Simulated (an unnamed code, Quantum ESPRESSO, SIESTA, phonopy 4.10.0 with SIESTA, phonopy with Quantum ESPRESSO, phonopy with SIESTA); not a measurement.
# ZrO2 (Cubic zirconia): what a setting does to phonons from forces, part 2 of 2

Wanted: convergence of finite-displacement phonons of ZrO2 (Cubic zirconia).

Quantum ESPRESSO 7.5; DFT PBE, scalar-relativistic, plane waves, JTH PAW pseudopotentials (first level; the others are named where they enter).

So far, highest optical zone-centre mode (no LO-TO term) (cm⁻¹): step 5 (from forces to phonons, Quantum ESPRESSO PBE (own cell)) 550; step 7 (from forces to phonons, cutoff 600 Ry) 572.

The database entry behind the starting cell differs from later determinations by our own check (about 0.5 % short), so it need not match the best structure at ambient conditions.

### Step 8. Side by side: Quantum ESPRESSO PBE JTH PAW 50 (own cell) and SIESTA PBE DZP, grid 600 Ry

Both runs label their modes, so like is set beside like.

Worked out from the results:

```yaml
root_mean_square_difference: 38.71 cm⁻¹
largest_difference: 50.1 cm⁻¹
```

Optical modes, paired by symmetry label. Frequencies side by side, by row:

```csv
q (reciprocal lattice),mode,Quantum ESPRESSO PBE JTH PAW 50 (own cell) (cm⁻¹),"SIESTA PBE DZP, grid 600 Ry (cm⁻¹)"
0 0 0,4,219.7,269.8
0 0 0,5,219.7,269.8
0 0 0,6,219.7,269.8
0 0 0,7,550.1,572.2
0 0 0,8,550.1,572.2
0 0 0,9,550.1,572.2
```

The largest difference on the solved modes is 50.1 cm⁻¹, 9.1 % of the first level's highest frequency, on a mode that goes from 220 to 270 cm⁻¹.

### Step 9. Displaced cells, cutoff 80 Ry

forces.py reads:

```python
import os
import numpy as np
from ase.io import read, write
from ase.units import Rydberg
from ase.calculators.siesta import Siesta
from ase.calculators.siesta.parameters import Species
from glob import glob

def calculator(label):
    return Siesta(label='siesta', directory=label, command='mpirun -n 2 siesta < PREFIX.fdf > PREFIX.out', xc='PBE', basis_set='DZP',
                  energy_shift=0.005 * Rydberg, mesh_cutoff=80 * Rydberg, spin='non-polarized', pseudo_path=os.path.abspath('pseudo'), symlink_pseudos=True,
                  species=[Species(symbol=e, basis_set='DZP', pseudopotential=e + '.psml') for e in ['Zr', 'O']],
                  fdf_arguments={'kgrid.MonkhorstPack': ['6 0 0 0.0', '0 6 0 0.0', '0 0 6 0.0'], 'SCF.DM.Tolerance': 1e-6, 'MaxSCFIterations': 200, 'SCF.MustConverge': True,
                                 'ElectronicTemperature': '0.01 eV', 'SCF.Mixer.Weight': 0.2, 'SCF.Mixer.History': 8, 'Diag.ParallelOverK': True})

forces = []
for name in sorted(glob('POSCAR-*')):
    atoms = read(name, format='vasp')
    atoms.calc = calculator(name.replace('POSCAR', 'disp'))
    forces.append(atoms.get_forces())
    print(name, 'energy', round(atoms.get_potential_energy(), 6), 'eV  largest force', round(float(abs(forces[-1]).max()), 5), 'eV/A', flush=True)
np.save('forces.npy', np.array(forces))
```

POSCAR reads:

```
Zr O 
 1.0000000000000000
    -2.5559299999999996    0.0000000000000000    2.5559299999999996
     0.0000000000000000    2.5559299999999996    2.5559299999999996
    -2.5559299999999996    2.5559299999999996    0.0000000000000000
 Zr  O  
   1   2
Direct
 -0.0000000000000000  0.0000000000000000 -0.0000000000000000
  0.7500000000000000  0.7500000000000000  0.7500000000000000
  0.2500000000000000  0.2500000000000000  0.2500000000000000
```

displace.py reads:

```python
import phonopy
from phonopy.interface.calculator import read_crystal_structure, write_supercells_with_displacements

cell, info = read_crystal_structure('POSCAR', interface_mode='vasp')
ph = phonopy.Phonopy(cell, supercell_matrix=[1, 1, 1], primitive_matrix='P')
ph.generate_displacements(distance=0.02)
write_supercells_with_displacements('vasp', ph.supercell, ph.supercells_with_displacements)
ph.save('phonopy_disp.yaml')
print(len(ph.supercells_with_displacements), 'displaced supercells of', len(ph.supercell), 'atoms')
```

Launch:

```
$ python displace.py
$ python forces.py
```

What it wrote:

```text
POSCAR-001 energy -2282.567412 eV  largest force 0.07614 eV/A
POSCAR-002 energy -2282.554389 eV  largest force 0.97284 eV/A
```

The largest force components lie between 0.076 and 0.97 eV/Å. The forces don't sum to zero: up to 0.81 eV/Å is left over, a ripple of the grid that the frequencies inherit.

### Step 10. Force constants by phonopy, cutoff 80 Ry

phonons.py reads:

```python
import numpy as np
import phonopy

ph = phonopy.load('phonopy_disp.yaml', produce_fc=False, is_nac=False)
f = np.load('forces.npy')
ph.forces = f - f.mean(axis=1, keepdims=True)
ph.produce_force_constants()
ph.symmetrize_force_constants()
ph.run_qpoints([[0, 0, 0]])
print('THz', np.round(ph.qpoints.frequencies[0], 3))
ph.set_irreps([0, 0, 0], degeneracy_tolerance=0.05)
ph.show_irreps()
```

Launch:

```
$ python phonons.py
```

What it wrote:

```text
THz [-0.     0.     0.    13.775 13.775 13.775 34.342 34.342 34.342]

-------------------------------
  Irreducible representations
-------------------------------
q-point: [0. 0. 0.]
Point group: m-3m
Point group at q-point: m-3m

Original rotation matrices:

     1         2         3         4         5         6
 --------  --------  --------  --------  --------  --------
  1  0  0  -1  0  0   1  1  1  -1 -1 -1   0  1  0   0 -1  0
  0  1  0   0 -1  0   0  0 -1   0  0  1   1  0  0  -1  0  0
  0  0  1   0  0 -1  -1  0  0   1  0  0  -1 -1 -1   1  1  1

     7         8         9        10        11        12
 --------  --------  --------  --------  --------  --------
[...]
13        14        15        16        17        18
 --------  --------  --------  --------  --------  --------
[...]
37        38        39        40        41        42
[...]
43        44        45        46        47        48
[...]
Transformation matrix:

-0.500  0.000 -0.500
 0.000  0.500  0.500
 0.500  0.500  0.000

[...]
C4        S4       C4^2       sgh       C2        sgd
[...]
C4^2       sgh       C2        sgd       C3        S6
[...]
C2        sgd       C3        S6        C4        S4
[...]
C3        S6        C2        sgd       C3        S6
[...]
C4        S4        C3        S6        C4        S4
[...]
C3        S6        C2        sgd       C3        S6
 --------  --------  --------  --------  --------  --------
[...]
C2        sgd       C3        S6        C4        S4
 --------  --------  --------  --------  --------  --------
[...]
0  0 -1   0  0  1   0  0 -1   0  0  1   0  0 -1   0  0  1
  0 -1  0   0  1  0  -1  0  0   1  0  0   0  1  0   0 -1  0

Character table:

  1 (  -0.000): T1u
    ( 3,   0.0) ( 3, 180.0) ( 1,   0.0) ( 1, 180.0) ( 1, 180.0) ( 1,   0.0)
    ( 1,   0.0) ( 1, 180.0) ( 1, 180.0) ( 1,   0.0) ( 1, 180.0) ( 1,   0.0)
    ( 1, 180.0) ( 1,   0.0) ( 1, 180.0) ( 1,   0.0) ( 0,   0.0) ( 0,   0.0)
[...]
4 (  13.775): T1u
[...]
7 (  34.342): T2g
[...]
( 0,   0.0) ( 0,   0.0) ( 1,   0.0) ( 1,   0.0) ( 0,   0.0) ( 0,   0.0)
    ( 1,   0.0) ( 1,   0.0) ( 0,   0.0) ( 0,   0.0) ( 1, 180.0) ( 1, 180.0)
```

The highest optical mode goes from 550 cm⁻¹ in the first run to 1146 cm⁻¹ in the same cell.

### Step 11. The two compared: Quantum ESPRESSO PBE JTH PAW 50 (own cell) and SIESTA PBE DZP, grid 80 Ry

Numbers from this step:

```
root-mean-square difference : 453.9 cm⁻¹
largest difference          : 595.4 cm⁻¹
```

Optical modes, paired by symmetry label. Frequencies side by side, by row:

```csv
q (reciprocal lattice),mode,Quantum ESPRESSO PBE JTH PAW 50 (own cell) (cm⁻¹),"SIESTA PBE DZP, grid 80 Ry (cm⁻¹)"
0 0 0,4,219.7,459.5
0 0 0,5,219.7,459.5
0 0 0,6,219.7,459.5
0 0 0,7,550.1,1146
0 0 0,8,550.1,1146
0 0 0,9,550.1,1146
```

The largest difference on the solved modes is 595.4 cm⁻¹, 108 % of the first level's highest frequency, on a mode that goes from 550 to 1146 cm⁻¹.

### Step 12. Displaced cells, cutoff 150 Ry

forces.py: that of step 9 with these lines changed.

```diff
@@ -10,3 +10,3 @@
     return Siesta(label='siesta', directory=label, command='mpirun -n 2 siesta < PREFIX.fdf > PREFIX.out', xc='PBE', basis_set='DZP',
-                  energy_shift=0.005 * Rydberg, mesh_cutoff=80 * Rydberg, spin='non-polarized', pseudo_path=os.path.abspath('pseudo'), symlink_pseudos=True,
+                  energy_shift=0.005 * Rydberg, mesh_cutoff=150 * Rydberg, spin='non-polarized', pseudo_path=os.path.abspath('pseudo'), symlink_pseudos=True,
                   species=[Species(symbol=e, basis_set='DZP', pseudopotential=e + '.psml') for e in ['Zr', 'O']],
```

POSCAR is that of step 9.

displace.py is that of step 9.

Launch:

```
$ python displace.py
$ python forces.py
```

What it wrote:

```text
POSCAR-001 energy -2282.117662 eV  largest force 0.09144 eV/A
POSCAR-002 energy -2282.117225 eV  largest force 0.12475 eV/A
```

The largest force components lie between 0.091 and 0.12 eV/Å. The forces don't sum to zero: up to 0.032 eV/Å is left over, a ripple of the grid that the frequencies inherit.

### Step 13. Force constants by phonopy, cutoff 150 Ry

phonons.py is that of step 10.

Launch:

```
$ python phonons.py
```

What it wrote:

```text
THz [ 0.     0.     0.     7.757  7.757  7.757 16.006 16.006 16.006]

-------------------------------
  Irreducible representations
-------------------------------
q-point: [0. 0. 0.]
Point group: m-3m
Point group at q-point: m-3m

Original rotation matrices:

     1         2         3         4         5         6
 --------  --------  --------  --------  --------  --------
  1  0  0  -1  0  0   1  1  1  -1 -1 -1   0  1  0   0 -1  0
  0  1  0   0 -1  0   0  0 -1   0  0  1   1  0  0  -1  0  0
  0  0  1   0  0 -1  -1  0  0   1  0  0  -1 -1 -1   1  1  1

     7         8         9        10        11        12
 --------  --------  --------  --------  --------  --------
[...]
13        14        15        16        17        18
 --------  --------  --------  --------  --------  --------
[...]
37        38        39        40        41        42
[...]
43        44        45        46        47        48
[...]
Transformation matrix:

-0.500  0.000 -0.500
 0.000  0.500  0.500
 0.500  0.500  0.000

[...]
C4        S4       C4^2       sgh       C2        sgd
[...]
C4^2       sgh       C2        sgd       C3        S6
[...]
C2        sgd       C3        S6        C4        S4
[...]
C3        S6        C2        sgd       C3        S6
[...]
C4        S4        C3        S6        C4        S4
[...]
C3        S6        C2        sgd       C3        S6
 --------  --------  --------  --------  --------  --------
[...]
C2        sgd       C3        S6        C4        S4
 --------  --------  --------  --------  --------  --------
[...]
0  0 -1   0  0  1   0  0 -1   0  0  1   0  0 -1   0  0  1
  0 -1  0   0  1  0  -1  0  0   1  0  0   0  1  0   0 -1  0

Character table:

  1 (  -0.000): T1u
    ( 3,   0.0) ( 3, 180.0) ( 1,   0.0) ( 1, 180.0) ( 1, 180.0) ( 1,   0.0)
    ( 1,   0.0) ( 1, 180.0) ( 1, 180.0) ( 1,   0.0) ( 1, 180.0) ( 1,   0.0)
    ( 1, 180.0) ( 1,   0.0) ( 1, 180.0) ( 1,   0.0) ( 0,   0.0) ( 0,   0.0)
[...]
4 (   7.757): T1u
[...]
7 (  16.006): T2g
[...]
( 0,   0.0) ( 0,   0.0) ( 1,   0.0) ( 1,   0.0) ( 0,   0.0) ( 0,   0.0)
    ( 1,   0.0) ( 1,   0.0) ( 0,   0.0) ( 0,   0.0) ( 1, 180.0) ( 1, 180.0)
```

The highest optical mode goes from 550 cm⁻¹ in the first run to 534 cm⁻¹ in the same cell.

### Step 14. The two compared: Quantum ESPRESSO PBE JTH PAW 50 (own cell) and SIESTA PBE DZP, grid 150 Ry

Worked out from the results:

```yaml
root_mean_square_difference: 29.92 cm⁻¹
largest_difference: 39.07 cm⁻¹
```

Optical modes, paired by symmetry label. Frequencies side by side, by row:

```csv
q (reciprocal lattice),mode,Quantum ESPRESSO PBE JTH PAW 50 (own cell) (cm⁻¹),"SIESTA PBE DZP, grid 150 Ry (cm⁻¹)"
0 0 0,4,219.7,258.7
0 0 0,5,219.7,258.7
0 0 0,6,219.7,258.7
0 0 0,7,550.1,533.9
0 0 0,8,550.1,533.9
0 0 0,9,550.1,533.9
```

The largest difference on the solved modes is 39.1 cm⁻¹, 7.1 % of the first level's highest frequency, on a mode that goes from 220 to 259 cm⁻¹.

### Step 15. Forces on displaced atoms, cutoff 250 Ry

forces.py: that of step 12 with these lines changed.

```diff
@@ -10,3 +10,3 @@
     return Siesta(label='siesta', directory=label, command='mpirun -n 2 siesta < PREFIX.fdf > PREFIX.out', xc='PBE', basis_set='DZP',
-                  energy_shift=0.005 * Rydberg, mesh_cutoff=150 * Rydberg, spin='non-polarized', pseudo_path=os.path.abspath('pseudo'), symlink_pseudos=True,
+                  energy_shift=0.005 * Rydberg, mesh_cutoff=250 * Rydberg, spin='non-polarized', pseudo_path=os.path.abspath('pseudo'), symlink_pseudos=True,
                   species=[Species(symbol=e, basis_set='DZP', pseudopotential=e + '.psml') for e in ['Zr', 'O']],
```

POSCAR is that of step 12.

displace.py is that of step 12.

Launch:

```
$ python displace.py
$ python forces.py
```

What it wrote:

```text
POSCAR-001 energy -2282.113334 eV  largest force 0.07507 eV/A
POSCAR-002 energy -2282.112046 eV  largest force 0.15796 eV/A
```

The largest force components lie between 0.075 and 0.16 eV/Å. The forces don't sum to zero: up to 0.015 eV/Å is left over, a ripple of the grid that the frequencies inherit.

### Step 16. From forces to phonons, cutoff 250 Ry

phonons.py is that of step 13.

Launch:

```
$ python phonons.py
```

What it wrote:

```text
THz [ 0.     0.     0.     7.791  7.791  7.791 17.096 17.096 17.096]

-------------------------------
  Irreducible representations
-------------------------------
q-point: [0. 0. 0.]
Point group: m-3m
Point group at q-point: m-3m

Original rotation matrices:

     1         2         3         4         5         6
 --------  --------  --------  --------  --------  --------
  1  0  0  -1  0  0   1  1  1  -1 -1 -1   0  1  0   0 -1  0
  0  1  0   0 -1  0   0  0 -1   0  0  1   1  0  0  -1  0  0
  0  0  1   0  0 -1  -1  0  0   1  0  0  -1 -1 -1   1  1  1

     7         8         9        10        11        12
 --------  --------  --------  --------  --------  --------
[...]
13        14        15        16        17        18
 --------  --------  --------  --------  --------  --------
[...]
37        38        39        40        41        42
[...]
43        44        45        46        47        48
[...]
Transformation matrix:

-0.500  0.000 -0.500
 0.000  0.500  0.500
 0.500  0.500  0.000

[...]
C4        S4       C4^2       sgh       C2        sgd
[...]
C4^2       sgh       C2        sgd       C3        S6
[...]
C2        sgd       C3        S6        C4        S4
[...]
C3        S6        C2        sgd       C3        S6
[...]
C4        S4        C3        S6        C4        S4
[...]
C3        S6        C2        sgd       C3        S6
 --------  --------  --------  --------  --------  --------
[...]
C2        sgd       C3        S6        C4        S4
 --------  --------  --------  --------  --------  --------
[...]
0  0 -1   0  0  1   0  0 -1   0  0  1   0  0 -1   0  0  1
  0 -1  0   0  1  0  -1  0  0   1  0  0   0  1  0   0 -1  0

Character table:

  1 (  -0.000): T1u
    ( 3,   0.0) ( 3, 180.0) ( 1,   0.0) ( 1, 180.0) ( 1, 180.0) ( 1,   0.0)
    ( 1,   0.0) ( 1, 180.0) ( 1, 180.0) ( 1,   0.0) ( 1, 180.0) ( 1,   0.0)
    ( 1, 180.0) ( 1,   0.0) ( 1, 180.0) ( 1,   0.0) ( 0,   0.0) ( 0,   0.0)
[...]
4 (   7.791): T1u
[...]
7 (  17.096): T2g
[...]
( 0,   0.0) ( 0,   0.0) ( 1,   0.0) ( 1,   0.0) ( 0,   0.0) ( 0,   0.0)
    ( 1,   0.0) ( 1,   0.0) ( 0,   0.0) ( 0,   0.0) ( 1, 180.0) ( 1, 180.0)
```

The highest optical mode goes from 550 cm⁻¹ in the first run to 570 cm⁻¹ in the same cell.

### Step 17. The two compared: Quantum ESPRESSO PBE JTH PAW 50 (own cell) and SIESTA PBE DZP, grid 250 Ry

Numbers from this step:

```yaml
root_mean_square_difference: 31.78 cm⁻¹
largest_difference: 40.2 cm⁻¹
```

Optical modes, paired by symmetry label. Frequencies side by side, by row:

```csv
q (reciprocal lattice),mode,Quantum ESPRESSO PBE JTH PAW 50 (own cell) (cm⁻¹),"SIESTA PBE DZP, grid 250 Ry (cm⁻¹)"
0 0 0,4,219.7,259.9
0 0 0,5,219.7,259.9
0 0 0,6,219.7,259.9
0 0 0,7,550.1,570.2
0 0 0,8,550.1,570.2
0 0 0,9,550.1,570.2
```

The largest difference on the solved modes is 40.2 cm⁻¹, 7.3 % of the first level's highest frequency, on a mode that goes from 220 to 260 cm⁻¹.

### Step 18. Displaced cells, cutoff 400 Ry

forces.py: that of step 15 with these lines changed.

```diff
@@ -10,3 +10,3 @@
     return Siesta(label='siesta', directory=label, command='mpirun -n 2 siesta < PREFIX.fdf > PREFIX.out', xc='PBE', basis_set='DZP',
-                  energy_shift=0.005 * Rydberg, mesh_cutoff=250 * Rydberg, spin='non-polarized', pseudo_path=os.path.abspath('pseudo'), symlink_pseudos=True,
+                  energy_shift=0.005 * Rydberg, mesh_cutoff=400 * Rydberg, spin='non-polarized', pseudo_path=os.path.abspath('pseudo'), symlink_pseudos=True,
                   species=[Species(symbol=e, basis_set='DZP', pseudopotential=e + '.psml') for e in ['Zr', 'O']],
```

POSCAR is that of step 15.

displace.py is that of step 15.

Launch:

```
$ python displace.py
$ python forces.py
```

What it wrote:

```text
POSCAR-001 energy -2282.116122 eV  largest force 0.09041 eV/A
POSCAR-002 energy -2282.115084 eV  largest force 0.16486 eV/A
```

The largest force components lie between 0.090 and 0.16 eV/Å.

### Step 19. Force constants by phonopy, cutoff 400 Ry

phonons.py is that of step 16.

Launch:

```
$ python phonons.py
```

What it wrote:

```text
THz [-0.     0.     0.     8.141  8.141  8.141 17.309 17.309 17.309]

-------------------------------
  Irreducible representations
-------------------------------
q-point: [0. 0. 0.]
Point group: m-3m
Point group at q-point: m-3m

Original rotation matrices:

     1         2         3         4         5         6
 --------  --------  --------  --------  --------  --------
  1  0  0  -1  0  0   1  1  1  -1 -1 -1   0  1  0   0 -1  0
  0  1  0   0 -1  0   0  0 -1   0  0  1   1  0  0  -1  0  0
  0  0  1   0  0 -1  -1  0  0   1  0  0  -1 -1 -1   1  1  1

     7         8         9        10        11        12
 --------  --------  --------  --------  --------  --------
[...]
13        14        15        16        17        18
 --------  --------  --------  --------  --------  --------
[...]
37        38        39        40        41        42
[...]
43        44        45        46        47        48
[...]
Transformation matrix:

-0.500  0.000 -0.500
 0.000  0.500  0.500
 0.500  0.500  0.000

[...]
C4        S4       C4^2       sgh       C2        sgd
[...]
C4^2       sgh       C2        sgd       C3        S6
[...]
C2        sgd       C3        S6        C4        S4
[...]
C3        S6        C2        sgd       C3        S6
[...]
C4        S4        C3        S6        C4        S4
[...]
C3        S6        C2        sgd       C3        S6
 --------  --------  --------  --------  --------  --------
[...]
C2        sgd       C3        S6        C4        S4
 --------  --------  --------  --------  --------  --------
[...]
0  0 -1   0  0  1   0  0 -1   0  0  1   0  0 -1   0  0  1
  0 -1  0   0  1  0  -1  0  0   1  0  0   0  1  0   0 -1  0

Character table:

  1 (   0.000): T1u
    ( 3,   0.0) ( 3, 180.0) ( 1,   0.0) ( 1, 180.0) ( 1, 180.0) ( 1,   0.0)
    ( 1,   0.0) ( 1, 180.0) ( 1, 180.0) ( 1,   0.0) ( 1, 180.0) ( 1,   0.0)
    ( 1, 180.0) ( 1,   0.0) ( 1, 180.0) ( 1,   0.0) ( 0,   0.0) ( 0,   0.0)
[...]
4 (   8.141): T1u
[...]
7 (  17.309): T2g
[...]
( 0,   0.0) ( 0,   0.0) ( 1,   0.0) ( 1,   0.0) ( 0,   0.0) ( 0,   0.0)
    ( 1,   0.0) ( 1,   0.0) ( 0,   0.0) ( 0,   0.0) ( 1, 180.0) ( 1, 180.0)
```

The highest optical mode goes from 550 cm⁻¹ in the first run to 577 cm⁻¹ in the same cell.

### Step 20. The two compared: Quantum ESPRESSO PBE JTH PAW 50 (own cell) and SIESTA PBE DZP, grid 400 Ry

Worked out from the results:

| Quantity | Value |
| --- | --- |
| root-mean-square difference | 41.43 cm⁻¹ |
| largest difference | 51.89 cm⁻¹ |

Optical modes, paired by symmetry label. Frequencies side by side, by row:

```csv
q (reciprocal lattice),mode,Quantum ESPRESSO PBE JTH PAW 50 (own cell) (cm⁻¹),"SIESTA PBE DZP, grid 400 Ry (cm⁻¹)"
0 0 0,4,219.7,271.6
0 0 0,5,219.7,271.6
0 0 0,6,219.7,271.6
0 0 0,7,550.1,577.4
0 0 0,8,550.1,577.4
0 0 0,9,550.1,577.4
```

The largest difference on the solved modes is 51.9 cm⁻¹, 9.4 % of the first level's highest frequency, on a mode that goes from 220 to 272 cm⁻¹.

### Step 21. All levels side by side

Results are set side by side.

Optical modes at the zone centre, no LO-TO term. Levels:

```csv
level,volume (Å³/atom),highest (cm⁻¹),median (cm⁻¹),lowest optical (cm⁻¹),imaginary modes
Quantum ESPRESSO PBE JTH PAW 50 (own cell),11.13,550.1,384.9,219.7,0
"SIESTA PBE DZP, grid 600 Ry",11.13,572.2,421,269.8,0
"SIESTA PBE DZP, grid 80 Ry",11.13,1146,802.5,459.5,0
"SIESTA PBE DZP, grid 150 Ry",11.13,533.9,396.3,258.7,0
"SIESTA PBE DZP, grid 250 Ry",11.13,570.2,415.1,259.9,0
"SIESTA PBE DZP, grid 400 Ry",11.13,577.4,424.5,271.6,0
```

The highest mode spans 533.9 to 1145.5 cm⁻¹ over the rows.

### Step 22. What came out

```yaml
space_group_after_relaxation: Fm-3m
highest_and_lowest_optical_mode_quantum_espresso_pbe_jth_paw_50_own_cell: 550 and 220 cm⁻¹
highest_and_lowest_optical_mode_siesta_pbe_dzp_grid_600_ry: 572 and 270 cm⁻¹
highest_and_lowest_optical_mode_siesta_pbe_dzp_grid_80_ry: 1146 and 460 cm⁻¹
highest_and_lowest_optical_mode_siesta_pbe_dzp_grid_150_ry: 534 and 259 cm⁻¹
highest_and_lowest_optical_mode_siesta_pbe_dzp_grid_250_ry: 570 and 260 cm⁻¹
highest_and_lowest_optical_mode_siesta_pbe_dzp_grid_400_ry: 577 and 272 cm⁻¹
highest_optical_zone_centre_mode_no_lo_to_term_first_level: 550.1 cm⁻¹
```

Beside grid 600 Ry, grid 400 Ry holds all modes within the tolerance of 6 cm⁻¹, while grid 80 Ry moves one by 573.3 cm⁻¹. Against the plane-wave reference grid 600 Ry misses by 7.0 % of its highest frequency (root mean square), an offset that the series doesn't resolve (program, basis, potentials). With Quantum ESPRESSO PBE the optical modes of ZrO2 (Cubic zirconia) at the zone centre run from 220 to 550 cm⁻¹, so it is stable at Γ. Without the LO-TO term the highest polar mode is the transverse one. No row of the table has an imaginary mode at the zone centre; other wavevectors were not solved. All members share one cell. These are harmonic frequencies at zero temperature: anharmonic shifts and linewidths and thermal expansion are left out.

[Host names and launcher messages were left out of these logs when they were recorded.]

[Logs are printed without paths, hosts, clocks, repeated set-up lines and the standing remarks that a program may print on its own settings, such as how far it seeks lower states.]

[Hosts, paths, dates, database ids (printed as entryN), source tags and the programs' standing remarks are cut or masked in the printed files.]
